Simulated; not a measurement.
# Collinear magnetic orders of GdB6

Does GdB6 prefer parallel or opposed moments?

Calculated with an electronic-structure code; PBE with U = 6 eV on Gd f; plane-wave spin-polarised DFT, collinear, default PAW files, self-consistent single point.

## 1. The structure

It takes space group Pm-3m (No. 221, cubic). Conventional cell: a = 4.112 Å, b = 4.112 Å, c = 4.112 Å, α = 90.00°, β = 90.00°, γ = 90.00°. Nearest to Gd lie 24 B at 3.03 Å. Nearest to B lie 6 B at 1.70 to 2.41 Å and 4 Gd at 3.03 Å. Farther neighbours are not listed.

## 2. Order 1, typed as ferro +

The first start has every moment pointing the same way.

Input file input.yaml:

```yaml
crystal:
  lattice:
    - [4.112, 0.0, 0.0]
    - [0.0, 4.112, 0.0]
    - [0.0, 0.0, 4.112]
  atoms:
    - { symbol: Gd, position: [0.0, 0.0, 0.0], spin: 7.0 }
    - { symbol: B, position: [0.207, 0.5, 0.5] }
    - { symbol: B, position: [0.5, 0.207, 0.5] }
    - { symbol: B, position: [0.793, 0.5, 0.5] }
    - { symbol: B, position: [0.5, 0.793, 0.5] }
    - { symbol: B, position: [0.5, 0.5, 0.207] }
    - { symbol: B, position: [0.5, 0.5, 0.793] }
magnetization:
  spin_polarized: true
kpoints:
  mp_grid: { grid: [10, 10, 10] }
hamiltonian:
  xc: pbe
  hubbard: { sites: [{ species: Gd, l: f, u_eff: 6.0 }] }
scf:
  occupations: { method: fermi_dirac, width: 0.05 }
  lower_state_search: "off"
checkpoint:
  write: ground.run
  compress: false
  write_wavefunctions: false
  write_every: 100000
```

Run with:

```sh
> dft run input.yaml --threads 4 --pin off --max-ram 8192MiB --backend cpu --events-out ev --progress --plain --runs-dir out
```

Numbers of over 12 decimals in the logs are rounded to 6 here.

Output:

```text
Gd: projections on atomic orbitals take those of the free atom [Kr 4d10] 4f7 5s2 5p6 5d1 6s2, of charge +0.00 (hamiltonian.pseudopotentials.projection_atoms); the dataset's partial waves leave at most 2.5e-4 of an orbital's norm unspanned inside its sphere
B: projections on atomic orbitals take those of the free atom [He] 2s2 2p1, of charge +0.00 (hamiltonian.pseudopotentials.projection_atoms); the dataset's partial waves leave at most 3.0e-9 of an orbital's norm unspanned inside its sphere
Engine: dft, aarch64-unknown-linux-gnu
Pseudopotentials: kind: paw
Pseudopotential: Gd, paw, valence charge 18, recommended cutoff 420 eV (normal), Gd.paw
Pseudopotential: B, paw, valence charge 3, recommended cutoff 420 eV (normal), B.paw
Functional definition: PBE
  parameter kappa = 0.804
  parameter beta = 0.066725
  exchange = pbe_x(kappa = kappa, mu = beta*pi^2/3)
  correlation = pbe_c(beta = beta)
Crystal: 7 atoms, lattice volume = 69.528 Å³
Basis set: ecut = 420 eV, 1357 PW (Γ)
Bands: 29, of which v1, the nominal top of the filled ones, is band 18 counted from 1 (17 counted from 0)
Symmetry: 48 space group operations
Space group: Pm-3m (ITA 221), of the structure as read, at distance tolerance 4.1e-5 Å
Magnetic group: BNS 221.92 (UNI 1594), of the structure as read, at distance tolerance 4.1e-5 Å
k-points: 56 of 1000
Non-local potential: Gd, projectors of the file, l = 0: 3, l = 1: 2, l = 2: 2, l = 3: 3
Non-local potential: B, projectors of the file, l = 0: 2, l = 1: 2, l = 2: 1
PAW form: soft (Blöchl's): semilocal exchange-correlation on the pseudo side does not see the compensation charge
PAW one-centre angular grid: Gd, 590 points (default); XC on 64 Gauss nodes
PAW one-centre angular grid: B, 110 points (default); XC on 64 Gauss nodes
Initial density: superposition of atomic densities (chi_scale 0.1, normalization cell, long waves kept (reshape's long-wave potential 0.00 eV rms))
Starting moments: Σ|m| = 7 μB on 1 of 7 sites
Initial wavefunctions: pseudopotential atomic-orbital guess
Functional: x = pbe(κ = 0.804, μ = 0.219515), c = pbe(β = 0.066725)
SCF iter   1: F=—  HF=-10272.495589 eV  |F-HF|=—  |Δ(HF+E_count)|=         —  Δρ=2.11e-1 (↑1.68e-1 ↓2.11e-1)  dr2=1.54e1  dr2_m=2.16e1  M=7.213 μB ∫|m|=7.270 μB  β_m=1.00  ethr=3.10e-3  ⟨swp⟩=6.3  Hψ=15250  notcnv=0
preconditioner: auto → Kerker (q_TF=auto, 2.445 Å⁻¹)  [metal: Δε(μ)=0.052 eV  Ē_g=13.590 eV  σ=0.050 eV  W_gap=0.26  n_scr=18 (ndim 8)  ℏωp=26.0 eV  f_vac=0.000  D(μ)=0.73/eV (n_scr^D=0)]
spin=Collinear: Kerker preconditioning applied to the charge; magnetization (m = ρ↑ − ρ↓) channel mixes plain (no charge-response kernel on spin).
SCF iter   2: F=—  HF=-10266.640561 eV  |F-HF|=—  |Δ(HF+E_count)|=    5.86e0  Δρ=4.33e-2 (↑3.46e-2 ↓4.33e-2)  dr2=9.03e0  dr2_m=1.46e-1  M=7.093 μB ∫|m|=7.159 μB  β_m=1.00  ethr=3.10e-3  ⟨swp⟩=3.1  Hψ=7924  notcnv=0  defer=251
SCF iter   3: F=—  HF=-10266.654977 eV  |F-HF|=—  |Δ(HF+E_count)|=   1.44e-2  Δρ=1.10e-2 (↑9.24e-3 ↓1.10e-2)  dr2=1.95e-1  dr2_m=1.39e-3  M=7.020 μB ∫|m|=7.114 μB  β_m=0.30  ethr=3.10e-3  ⟨swp⟩=4.3  Hψ=8987  notcnv=0  defer=312
SCF iter   4: F=—  HF=-10268.602761 eV  |F-HF|=—  |Δ(HF+E_count)|=    1.95e0  Δρ=5.37e-3 (↑5.03e-3 ↓5.37e-3)  dr2=1.32e-1  dr2_m=3.35e-3  M=7.082 μB ∫|m|=7.160 μB  β_m=1.00  ethr=5.41e-4  ⟨swp⟩=3.8  Hψ=8357  notcnv=0  defer=255
SCF iter   5: F=—  HF=-10269.478424 eV  |F-HF|=—  |Δ(HF+E_count)|=   8.76e-1  Δρ=4.16e-3 (↑3.62e-3 ↓4.16e-3)  dr2=3.04e-2  dr2_m=7.14e-4  M=7.089 μB ∫|m|=7.169 μB  β_m=1.00  ethr=3.68e-4  ⟨swp⟩=3.5  Hψ=7226  notcnv=0  defer=248
SCF iter   6: F=—  HF=-10269.914671 eV  |F-HF|=—  |Δ(HF+E_count)|=   4.36e-1  Δρ=1.23e-3 (↑8.76e-4 ↓1.23e-3)  dr2=2.61e-3  dr2_m=3.08e-4  M=7.091 μB ∫|m|=7.170 μB  β_m=0.30  ethr=8.43e-5  ⟨swp⟩=2.5  Hψ=6369  notcnv=0  defer=242
Mixer restart at iter 6: flushing history
spin-set hold released at iteration 6 (site moments contracting): the magnetisation degrees of freedom join the quasi-Newton model from the next iteration; the mixer history was flushed
SCF iter   7: F=—  HF=-10270.115006 eV  |F-HF|=—  |Δ(HF+E_count)|=   2.00e-1  Δρ=1.35e-3 (↑6.69e-4 ↓1.35e-3)  dr2=1.59e-3  dr2_m=3.63e-4  M=7.093 μB ∫|m|=7.170 μB  β_m=0.65  ethr=7.26e-6  ⟨swp⟩=2.1  Hψ=5551  notcnv=0  defer=240
SCF iter   8: F=—  HF=-10270.316892 eV  |F-HF|=—  |Δ(HF+E_count)|=   2.02e-1  Δρ=1.43e-3 (↑1.43e-3 ↓2.94e-4)  dr2=1.59e-3  dr2_m=2.91e-4  M=7.102 μB ∫|m|=7.175 μB  β_m=0.58  ethr=4.42e-6  ⟨swp⟩=2.5  Hψ=6460  notcnv=0  defer=240
SCF iter   9: F=—  HF=-10270.315884 eV  |F-HF|=—  |Δ(HF+E_count)|=   1.01e-3  Δρ=4.00e-4 (↑4.00e-4 ↓2.54e-4)  dr2=9.00e-5  dr2_m=5.54e-5  M=7.102 μB ∫|m|=7.176 μB  β_m=0.79  ethr=4.42e-6  ⟨swp⟩=2.1  Hψ=5544  notcnv=0  defer=246
SCF iter  10: F=—  HF=-10270.315941 eV  |F-HF|=—  |Δ(HF+E_count)|=   5.70e-5  Δρ=1.42e-4 (↑1.42e-4 ↓8.53e-5)  dr2=2.57e-5  dr2_m=4.24e-6  M=7.103 μB ∫|m|=7.178 μB  β_m=0.89  ethr=2.50e-7  ⟨swp⟩=2.0  Hψ=4748  notcnv=0  defer=242
SCF iter  11: F=—  HF=-10270.315939 eV  |F-HF|=—  |Δ(HF+E_count)|=   1.47e-6  Δρ=1.99e-5 (↑1.71e-5 ↓1.99e-5)  dr2=1.14e-6  dr2_m=5.37e-8  M=7.104 μB ∫|m|=7.179 μB  β_m=0.95  ethr=7.13e-8  ⟨swp⟩=2.2  Hψ=4059  notcnv=0  defer=242
SCF iter  12: F=-10270.315940 eV  HF=-10270.315940 eV  |F-HF|=1.49e-8  |Δ(HF+E_count)|=   4.58e-7  Δρ=6.83e-6 (↑3.99e-6 ↓6.83e-6)  dr2=5.40e-8  dr2_m=5.74e-9  M=7.104 μB ∫|m|=7.179 μB  ethr=2.78e-10  ⟨swp⟩=1.4  Hψ=8664  notcnv=0
SCF 1 converged in 12 iterations: F = -10270.315940 eV  dr2 = 5.40e-8
  greatest PAW one-centre occupation: 0.998 electrons in one spin orbital (limit 2), on the Gd atom at site 0 (counted from 0), in its partial waves of l = 0
SCF converged after 12 iterations
Magnetization: 7.1039 μB (21.5519 up, 14.4481 down)
Absolute magnetization: 7.1790 μB (∫|ρ↑−ρ↓|, with the PAW one-centre terms)
Spin contamination: 0.0126 ħ² per cell (⟨S²⟩ above its minimum at these occupations)
Per-site moments (μB) at R_I (Å): [(7.044262, 1.249731), (-0.00351939, 0.702227), (-0.00351939, 0.702227), (-0.00351939, 0.702227), (-0.00351939, 0.702227), (-0.00351939, 0.702227), (-0.00351939, 0.702227)]
Free energy (F): -10270.315940 eV
Harris-Foulkes:  -10270.315940 eV  (|F-HF|=1.49e-8)
Internal energy: -10270.309383 eV  (E = F + TS)
E sigma→0 (E₀):  -10270.312661 eV
Entropy (-TS):   -0.006557 eV (-0.937 meV/atom)
Fermi energy:    12.824257 eV
--- Per-component energies (eV) ---
  E_band       = 20.120725
  E_kinetic    = 708.627335
  E_local      = -2223.940000  (includes V_loc(G=0)·N_el)
  E_nonlocal   = 355.231285
  E_hartree    = 903.406792
  E_xc         = -430.898463
  E_vxc        = -487.961427  (∫ρ·V_xc dr)
  E_hubbard    = 0.134002  (on-site DFT+U / exact-exchange correction)
  E_vhub       = -20.846863  (the Hubbard potential's part of the band-sum identity)
  E_paw        = -6919.930000  (= ΣΔE_a)
  E_vpaw       = -117.800948  (= ΣTr[D̂ρ^β])
  E_aug_tail   = -0.000016  (compensation charges beyond the density's cutoff)
  E_ewald      = -2662.940319
  E_smearing   = -0.006557  (= −TS)
  E_closure    = 0.000000  (closes the sum)
  Σ components = -10270.315940   (vs F -10270.315940, Δ=0.00e0)
Occupation matrices written to <dir>
```

The job ended after 5.4 s (4 threads of Arm Neoverse V2, shared host; peak memory 0.52 GiB).

Reading the cycles: dr2 is the Hartree energy of the density residual (eV), the measure of convergence; HF is the Harris–Foulkes estimate of the energy, which meets the free energy F at convergence.

Site moment by atom:

```csv
atom,site moment (μB)
Gd1,7.04
B2,0.00
B3,0.00
B4,0.00
B5,0.00
B6,0.00
B7,0.00
```

The run ends ferromagnetic, with moments up to 7.04 μB.

## 3. Start 2: antiferro q=(1/2,1/2,1/2) +−

Wavevectors q are in fractions of the reciprocal vectors of the first cell as typed.

Now an order with opposed moments, at the same cutoff and smearing.

The cell is doubled to 14 atoms to hold this order.

input.yaml, the sections that differ from step 2:

```yaml
crystal:
  lattice:
    - [8.224, 0.0, 0.0]
    - [4.112, 4.112, 0.0]
    - [4.112, 0.0, 4.112]
  atoms:
    - { symbol: Gd, position: [0.0, 0.0, 0.0], spin: 7.0 }
    - { symbol: Gd, position: [0.5, 0.0, 0.0], spin: -7.0 }
    - { symbol: B, position: [0.6035, 0.5, 0.5] }
    - { symbol: B, position: [0.1035, 0.5, 0.5] }
    - { symbol: B, position: [0.8965, 0.207, 0.5] }
    - { symbol: B, position: [0.3965, 0.207, 0.5] }
    - { symbol: B, position: [0.8965, 0.5, 0.5] }
    - { symbol: B, position: [0.3965, 0.5, 0.5] }
    - { symbol: B, position: [0.6035, 0.793, 0.5] }
    - { symbol: B, position: [0.1035, 0.793, 0.5] }
    - { symbol: B, position: [0.8965, 0.5, 0.207] }
    - { symbol: B, position: [0.3965, 0.5, 0.207] }
    - { symbol: B, position: [0.6035, 0.5, 0.793] }
    - { symbol: B, position: [0.1035, 0.5, 0.793] }
kpoints:
  mp_grid: { grid: [5, 10, 10] }
# magnetization, hamiltonian, scf, checkpoint: as in step 2
```

Output:

```text
[...]
Crystal: 14 atoms, lattice volume = 139.056 Å³
Basis set: ecut = 420 eV, 2733 PW (Γ)
Bands: 57, of which v1, the nominal top of the filled ones, is band 36 counted from 1 (35 counted from 0)
[... 1 set-up line as in the run before ...]
[...]
k-points: 28 of 500
[...]
Starting moments: Σ|m| = 14 μB on 2 of 14 sites
Starting magnetic order: antiferromagnet; a translation exchanges its spin sublattices: spin-degenerate at every k-point
[...]
SCF iter   1: F=—  HF=-20545.082249 eV  |F-HF|=—  |Δ(HF+E_count)|=         —  Δρ=1.91e-1 (↑1.91e-1 ↓1.91e-1)  dr2=3.06e1  dr2_m=4.32e1  M=0.000 μB ∫|m|=14.406 μB  β_m=1.00  ethr=3.10e-3  ⟨swp⟩=6.0  Hψ=7098  notcnv=0  defer=42
[...]
SCF iter  13: F=-20540.645925 eV  HF=-20540.645925 eV  |F-HF|=4.46e-9  |Δ(HF+E_count)|=   5.63e-8  Δρ=1.16e-6 (↑1.16e-6 ↓1.16e-6)  dr2=6.89e-9  dr2_m=9.80e-11  M=0.000 μB ∫|m|=14.390 μB  ethr=1.39e-10  ⟨swp⟩=3.0  Hψ=3171  notcnv=0
SCF 1 converged in 13 iterations: F = -20540.645925 eV  dr2 = 6.89e-9
[...]
SCF converged after 13 iterations
Magnetization: 0.0000 μB (36.0000 up, 36.0000 down)
Absolute magnetization: 14.3906 μB (∫|ρ↑−ρ↓|, with the PAW one-centre terms)
[...]
Per-site moments (μB) at R_I (Å): [(7.062874, 1.249731), (-7.062874, 1.249731), (2.018609381409396e-18, 0.702227), (-4.040500517688983e-17, 0.702227), (-1.745991202241835e-16, 0.702227), (2.3975394623109217e-16, 0.702227), (-5.848005020624854e-17, 0.702227), (1.1281195556222503e-16, 0.702227), (1.1449896392099549e-16, 0.702227), (-2.303447863541805e-16, 0.702227), (2.0994977039278433e-16, 0.702227), (1.7971356366535075e-16, 0.702227), (-1.0891628056382579e-17, 0.702227), (1.0833282458285845e-16, 0.702227)]
Free energy (F): -20540.645925 eV
[...]
Internal energy: -20540.631468 eV  (E = F + TS)
E sigma→0 (E₀):  -20540.638697 eV
Entropy (-TS):   -0.014457 eV (-1.033 meV/atom)
Fermi energy:    12.813444 eV
[...]
Occupation matrices written to <dir>
```

It took 5.7 s on 4 threads; peak memory 0.87 GiB; 21 s of CPU time.

Site moment by atom:

```csv
atom,site moment (μB)
Gd1,7.06
Gd2,-7.06
B3,0.00
B4,0.00
B5,0.00
B6,0.00
B7,0.00
B8,0.00
B9,0.00
B10,0.00
B11,0.00
B12,0.00
B13,0.00
B14,0.00
```

The run ends antiferromagnetic, with moments up to 7.06 μB, 1.00 meV an atom below the first run in free energy.

## 4. Order 3, typed as antiferro q=(0,0,1/2) +−

The density is converged from the given moments; the state reached depends on that start.

The cell is doubled to 14 atoms to hold this order.

This run holds the same structure in another cell (a 8.224 → 4.112 Å, b 5.815 → 4.112 Å, c 5.815 → 8.224 Å, α 60.0 → 90.0°, β 45.0 → 90.0°, γ 45.0 → 90.0°).

input.yaml, the sections that differ from step 3:

```yaml
crystal:
  lattice:
    - [4.112, 0.0, 0.0]
    - [0.0, 4.112, 0.0]
    - [0.0, 0.0, 8.224]
  atoms:
    - { symbol: Gd, position: [0.0, 0.0, 0.0], spin: 7.0 }
    - { symbol: Gd, position: [0.0, 0.0, 0.5], spin: -7.0 }
    - { symbol: B, position: [0.207, 0.5, 0.25] }
    - { symbol: B, position: [0.207, 0.5, 0.75] }
    - { symbol: B, position: [0.5, 0.207, 0.25] }
    - { symbol: B, position: [0.5, 0.207, 0.75] }
    - { symbol: B, position: [0.793, 0.5, 0.25] }
    - { symbol: B, position: [0.793, 0.5, 0.75] }
    - { symbol: B, position: [0.5, 0.793, 0.25] }
    - { symbol: B, position: [0.5, 0.793, 0.75] }
    - { symbol: B, position: [0.5, 0.5, 0.1035] }
    - { symbol: B, position: [0.5, 0.5, 0.6035] }
    - { symbol: B, position: [0.5, 0.5, 0.3965] }
    - { symbol: B, position: [0.5, 0.5, 0.8965] }
kpoints:
  mp_grid: { grid: [10, 10, 5] }
# magnetization, hamiltonian, scf, checkpoint: as in step 3
```

Output:

```text
[...]
Crystal: 14 atoms, lattice volume = 139.056 Å³
Basis set: ecut = 420 eV, 2699 PW (Γ)
Bands: 57, of which v1, the nominal top of the filled ones, is band 36 counted from 1 (35 counted from 0)
Symmetry: 16 space group operations
[...]
k-points: 63 of 500
[...]
Starting moments: Σ|m| = 14 μB on 2 of 14 sites
[...]
Free energy (F): -20540.647820 eV
[...]
Internal energy: -20540.634179 eV  (E = F + TS)
E sigma→0 (E₀):  -20540.641000 eV
Entropy (-TS):   -0.013641 eV (-0.974 meV/atom)
Fermi energy:    12.826602 eV
[...]
Occupation matrices written to <dir>
[key lines of the parts left out:]
SCF converged after 13 iterations
Magnetization: 0.0000 μB (36.0000 up, 36.0000 down)
```

Run time: 14 s. Hardware: 4 threads; peak memory 1.2 GiB.

Site moment by atom:

```csv
atom,site moment (μB)
Gd1,7.07
Gd2,-7.07
B3,0.00
B4,0.00
B5,0.00
B6,0.00
B7,0.00
B8,0.00
B9,0.00
B10,0.00
B11,-0.01
B12,0.01
B13,0.01
B14,-0.01
```

The run ends antiferromagnetic, with moments up to 7.07 μB, 1.14 meV an atom below the first run in free energy.

## 5. Run 4 (antiferro q=(0,1/2,1/2) +−)

The density is converged from the given moments; the state reached depends on that start.

This order needs a doubled cell of 14 atoms.

This run holds the same structure in another cell (b 4.112 → 8.224 Å, c 8.224 → 5.815 Å, α 90.0 → 45.0°).

input.yaml, the sections that differ from step 4:

```yaml
crystal:
  lattice:
    - [4.112, 0.0, 0.0]
    - [0.0, 8.224, 0.0]
    - [0.0, 4.112, 4.112]
  atoms:
    - { symbol: Gd, position: [0.0, 0.0, 0.0], spin: 7.0 }
    - { symbol: Gd, position: [0.0, 0.5, 0.0], spin: -7.0 }
    - { symbol: B, position: [0.207, 0.0, 0.5] }
    - { symbol: B, position: [0.207, 0.5, 0.5] }
    - { symbol: B, position: [0.5, 0.8535, 0.5] }
    - { symbol: B, position: [0.5, 0.3535, 0.5] }
    - { symbol: B, position: [0.793, 0.0, 0.5] }
    - { symbol: B, position: [0.793, 0.5, 0.5] }
    - { symbol: B, position: [0.5, 0.1465, 0.5] }
    - { symbol: B, position: [0.5, 0.6465, 0.5] }
    - { symbol: B, position: [0.5, 0.1465, 0.207] }
    - { symbol: B, position: [0.5, 0.6465, 0.207] }
    - { symbol: B, position: [0.5, 0.8535, 0.793] }
    - { symbol: B, position: [0.5, 0.3535, 0.793] }
kpoints:
  mp_grid: { grid: [10, 5, 10] }
# magnetization, hamiltonian, scf, checkpoint: as in step 4
```

Output:

```text
[...]
Crystal: 14 atoms, lattice volume = 139.056 Å³
Basis set: ecut = 420 eV, 2713 PW (Γ)
Bands: 57, of which v1, the nominal top of the filled ones, is band 36 counted from 1 (35 counted from 0)
[... 1 set-up line as in the run before ...]
[...]
k-points: 72 of 500
[...]
Starting moments: Σ|m| = 14 μB on 2 of 14 sites
[...]
Free energy (F): -20540.652761 eV
[...]
Internal energy: -20540.637643 eV  (E = F + TS)
E sigma→0 (E₀):  -20540.645202 eV
Entropy (-TS):   -0.015118 eV (-1.080 meV/atom)
Fermi energy:    12.787536 eV
[...]
Occupation matrices written to <dir>
[key lines of the parts left out:]
SCF converged after 13 iterations
Magnetization: 0.0000 μB (36.0000 up, 36.0000 down)
```

Wall time 15 s (4 threads); peak memory 1.3 GiB.

The run ends antiferromagnetic, with moments up to 7.06 μB, 1.49 meV an atom below the first run in free energy.

## 6. The states side by side

Lowest of the starts tried; no proof of the ground state. Ranking, by row:

```csv
typed order,final state,order kept,energy over the lowest (meV an atom),energy (meV a magnetic atom),largest moment (μB),net moment (μB a cell),atoms
"antiferro q=(0,1/2,1/2) +-",antiferromagnetic,yes,0,0,7.064,0,14
"antiferro q=(0,0,1/2) +-",antiferromagnetic,yes,0.353,2.471,7.068,0,14
"antiferro q=(1/2,1/2,1/2) +-",antiferromagnetic,yes,0.488,3.418,7.063,0,14
ferro +,ferromagnetic,yes,1.492,10.44,7.044,7.104,7
```

## 7. Check by the couplings

Couplings from a run on the lowest state (constrained moments), the nearest shells, then any above a tenth of the largest J:

```csv
pair,distance (Å),mean J (meV),range within the shell (meV)
Gd–Gd,4.11,-0.848,0.0083
Gd–Gd,5.82,-0.489,0.023
Gd–Gd,7.12,0.0638,0
Gd–Gd,8.22,0.221,0.034
Gd–Gd,9.19,0.0877,0
```

With E = −Σ J e·e over ordered pairs, summed pair by pair out to 10.07 Å, the orders cost (meV a magnetic atom):

```csv
typed order,self-consistent,from the couplings
"antiferro q=(0,1/2,1/2) +-",0.0,0.0
"antiferro q=(0,0,1/2) +-",2.5,3.2
"antiferro q=(1/2,1/2,1/2) +-",3.4,5.8
ferro +,10.4,10.7
```

## 8. Summary of results

| Quantity | Value |
| --- | --- |
| lowest state found | antiferromagnetic (typed antiferro q=(0,1/2,1/2) +−) |
| largest site moment in that state | 7.06 μB |
| net moment a cell in that state | 0 μB |
| next state | antiferromagnetic, 2.47 meV a magnetic atom higher |

**Reading.** Of the runs that finished, the antiferromagnetic state from the start «antiferro q=(0,1/2,1/2) +−» lies lowest, with moments up to 7.06 μB, 2.5 meV a magnetic atom below the next, another antiferromagnetic state. The moments on Gd change by no more than 1 % between the orders, so they keep their size. A coupling run on the lowest state with moments reads a negative rotation (-4.2 meV a cell at q = (-0.50, 0.40, -0.50) of its cell, a point of a coarse mesh), so another order, collinear or not, may lie lower; for orders in the ranking the self-consistent energies outweigh this reading. The couplings rank the orders as the self-consistent runs do; the largest miss is 2.37 meV, on an order at 3.42 meV.

To bear in mind: Only free energies at a smearing of 0.05 eV are compared; with states at the Fermi level the differences shift at zero width. Only 4 distinct end states were reached, which is no proof of the ground state: further patterns and wavevectors are not in the ranking. The cell is a database entry; whether it is the phase that this substance takes at low temperature was not checked, so the results belong to this structure alone. The program's own search for lower states was off in the run that this rests on. The 4f shell is half filled, so it carries no orbital moment to first order.

[Logs and program files are shortened in this print: banners, set-up blocks, solver, clock and traceback lines can be left out without a mark of their own.]

[Logs are printed without paths, hosts, clocks, repeated set-up lines and the standing remarks that a program may print on its own settings, such as how far it seeks lower states.]

[Hosts, paths, dates, database ids (printed as entryN), source tags and the programs' standing remarks are cut or masked in the printed files.]

[Where a cell is said to come from a database of computed structures, the database is the Materials Project.]
